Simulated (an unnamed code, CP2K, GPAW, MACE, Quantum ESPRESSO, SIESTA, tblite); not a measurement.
# What went wrong? SIESTA on CsCl-type VRu, displaced supercell (54 atoms)

Program: SIESTA 5.4.2, a calculation on a cell of 27 V and 27 Ru, 13.4 Å³ an atom.

input.fdf reads:

```
SystemLabel cell
NumberOfAtoms 54
NumberOfSpecies 2
%block ChemicalSpeciesLabel
  1 23 V
  2 44 Ru
%endblock ChemicalSpeciesLabel
LatticeConstant 1.0 Ang
%block LatticeVectors
  8.97000 0.00000 0.00000
  0.00000 8.97000 0.00000
  0.00000 0.00000 8.97000
%endblock LatticeVectors
PAO.BasisSize DZP
PAO.EnergyShift 0.3 Ry
XC.Functional GGA
XC.Authors PBE
MeshCutoff 500 Ry
%block kgrid_Monkhorst_Pack
  1 0 0 0.0
  0 1 0 0.0
  0 0 1 0.0
%endblock kgrid_Monkhorst_Pack
SolutionMethod diagon
OccupationFunction FD
ElectronicTemperature 580 K
SCF.Mixer.Method Pulay
SCF.Mixer.Weight 0.05
SCF.Mixer.History 8
SCF.Mix Hamiltonian
MaxSCFIterations 60
SCF.DM.Tolerance 1e-04
SCF.H.Tolerance 1.0e-3 eV
WriteForces T
Write.HirshfeldPop T
Write.VoronoiPop T
Write.DM F
Write.H F
XML.Write F
AtomicCoordinatesFormat Fractional
%block AtomicCoordinatesAndAtomicSpecies
  0.99768 0.00534 0.00619 1
  0.17504 0.15985 0.17595 2
  0.00681 0.99484 0.32963 1
  0.15971 0.16767 0.51197 2
  0.00008 0.98806 0.66752 1
  0.16270 0.15336 0.82736 2
  0.99859 0.33856 0.99186 1
  0.16538 0.49897 0.16279 2
  0.00224 0.33077 0.34173 1
  0.16711 0.50276 0.48684 2
[... 40 atom lines left out ...]
  0.66083 0.66600 0.32925 1
  0.84125 0.83019 0.50727 2
  0.65282 0.66989 0.67138 1
  0.82612 0.82613 0.84035 2
%endblock AtomicCoordinatesAndAtomicSpecies
```

Launch:

```bash
> OMP_NUM_THREADS=1 mpirun -np 2 siesta < input.fdf > output.txt
```

The program printed:

```text
Version         : 5.4.2
reinit: System Name:
reinit: System Label: cell
initatom: Reading input for the pseudopotentials and atomic orbitals ----------
Species number:   1 Atomic number:   23 Label: V
Species number:   2 Atomic number:   44 Label: Ru
Ground state valence configuration (from tables):   4s02  4p00  3d03  4f00
Ground state valence configuration (from tables):   5s01  5p00  4d07  4f00
---- Processing specs for species: V
GGA--PBE XC_GGA_X_PBE--XC_GGA_C_PBE pb
Semicore shell(s) with  8 electrons included in the valence for V
---- Processing specs for species: Ru
GGA--PBE XC_GGA_X_PBE--XC_GGA_C_PBE pb
Semicore shell(s) with  8 electrons included in the valence for Ru
Semicore shell(s): 3s 3p
Fallback to non-perturbative polarization scheme for V
Please see the manual if this is not desired in principle
Semicore shell(s): 4s 4p
Fallback to non-perturbative polarization scheme for Ru
Please see the manual if this is not desired in principle
V pseudopotential only contains V_ls up to l=2 -- lmxkb reset.
Ru pseudopotential only contains V_ls up to l=2 -- lmxkb reset.
Using PAO.SplitTailNorm
%block ChemicalSpeciesLabel
    1   23 V                       # Species index, atomic number, species label
    2   44 Ru                      # Species index, atomic number, species label
%endblock ChemicalSpeciesLabel
%block PAO.Basis                 # Define Basis set
V                     5                    # Species label, number of l-shells
 n=3   0   1                         # n, l, Nzeta
   1.862
   1.000
 n=4   0   2                         # n, l, Nzeta
   4.197      3.525
   1.000      1.000
 n=3   1   1                         # n, l, Nzeta
   1.989
[...]
2.442      1.903
[...]
Ru                    5                    # Species label, number of l-shells
[...]
n=5   1   1                         # n, l, Nzeta
   4.223
   1.000
 n=4   2   2                         # n, l, Nzeta
   2.721      2.173
   1.000      1.000
%endblock PAO.Basis
coor:   Atomic-coordinates input format  =     Fractional
siesta: System type = bulk
initatomlists: Number of atoms, orbitals, and projectors:     54  1026   972
siesta: ******************** Simulation parameters ****************************
Total number of electrons:   783.000000
Total ionic charge:   783.000000
 Kpoints in:            1 . Kpoints trimmed:            1
siesta: k-grid: Number of k-points = 1
siesta: k-points from Monkhorst-Pack grid
siesta: k-cutoff (effective) =     4.485 Ang
siesta: k-point supercell and displacements
siesta: k-grid:     1     0     0      0.000
siesta: k-grid:     0     1     0      0.000
siesta: k-grid:     0     0     1      0.000
                     ====================================
                        Single-point calculation
                     ====================================
outcell: Unit cell vectors (Ang):
        8.970000    0.000000    0.000000
        0.000000    8.970000    0.000000
        0.000000    0.000000    8.970000
outcell: Cell vector modules (Ang)   :    8.970000    8.970000    8.970000
outcell: Cell angles (23,13,12) (deg):     90.0000     90.0000     90.0000
outcell: Cell volume (Ang**3)        :    721.7343
Gamma-point calculation with multiply-connected orbital pairs
Gamma-point calculation with multiply-connected orbital pairs
Folding of H and S implicitly performed
Folding of H and S implicitly performed
new_DM -- step:     1
Initializing Density Matrix...
Attempting to read DM from file... Failed...
DM filled with atomic data:
InitMesh: MESH = 128 x 128 x 128 = 2097152
InitMesh: Mesh cutoff (required, used) =   500.000   562.778 Ry
stepf: Fermi-Dirac step function
        iscf     Eharris(eV)        E_KS(eV)     FreeEng(eV)     dDmax    Ef(eV) dHmax(eV)
   scf:    1  -122194.450045  -124506.733339  -124507.587716  1.294302 22.471962 58.543686
   scf:    2  -125713.663917  -125220.886611  -125222.011921  0.960337 21.399034 49.058738
   scf:    3  -125043.508278  -125422.034923  -125423.231447  1.835305 19.797398 69.203527
[...]
scf:   59  -126383.611305  -126383.610399  -126385.823840  0.001476 11.083226  0.038101
   scf:   60  -126383.613190  -126383.611893  -126385.823791  0.000907 11.083947  0.024549
SCF_NOT_CONV: SCF did not converge in maximum number of steps (required).
SCF_NOT_CONV: SCF did not converge in maximum number of steps (required).
Geom step, scf iteration, dDmax, dHmax:    0    60      0.000907     0.001804
Geom step, scf iteration, dDmax, dHmax:    0    60      0.000907     0.001804
ABNORMAL_TERMINATION
ABNORMAL_TERMINATION
Stopping Program from Node:    1
ABNORMAL_TERMINATION
Stopping Program from Node:    0
ABNORMAL_TERMINATION
Stopping Program from Node:    1
Stopping Program from Node:    0
```

Wall time 2 min (2 MPI ranks of Arm Neoverse V2, shared host); peak memory 0.87 GiB.

Banners, paths, timers and routine set-up lines are dropped from the logs unmarked, and long logs keep their key lines alone; longer cuts are marked.

**Question.** What is wrong with this input?

Orbitals confined far too tightly: energy shift 0.3 Ry. The sound run has energy shift 0.01 Ry.

The run ended unconverged.

[Also dropped from logs without a mark: logging warnings of Python, and SIESTA's first energy breakdown and zero terms.]

[Logs are printed without paths, hosts, clocks, repeated set-up lines and the standing remarks that a program may print on its own settings, such as how far it seeks lower states.]

[Hosts, paths, dates, database ids (printed as entryN), source tags and the programs' standing remarks are cut or masked in the printed files.]

[This study's Quantum ESPRESSO runs used version 7.5.]
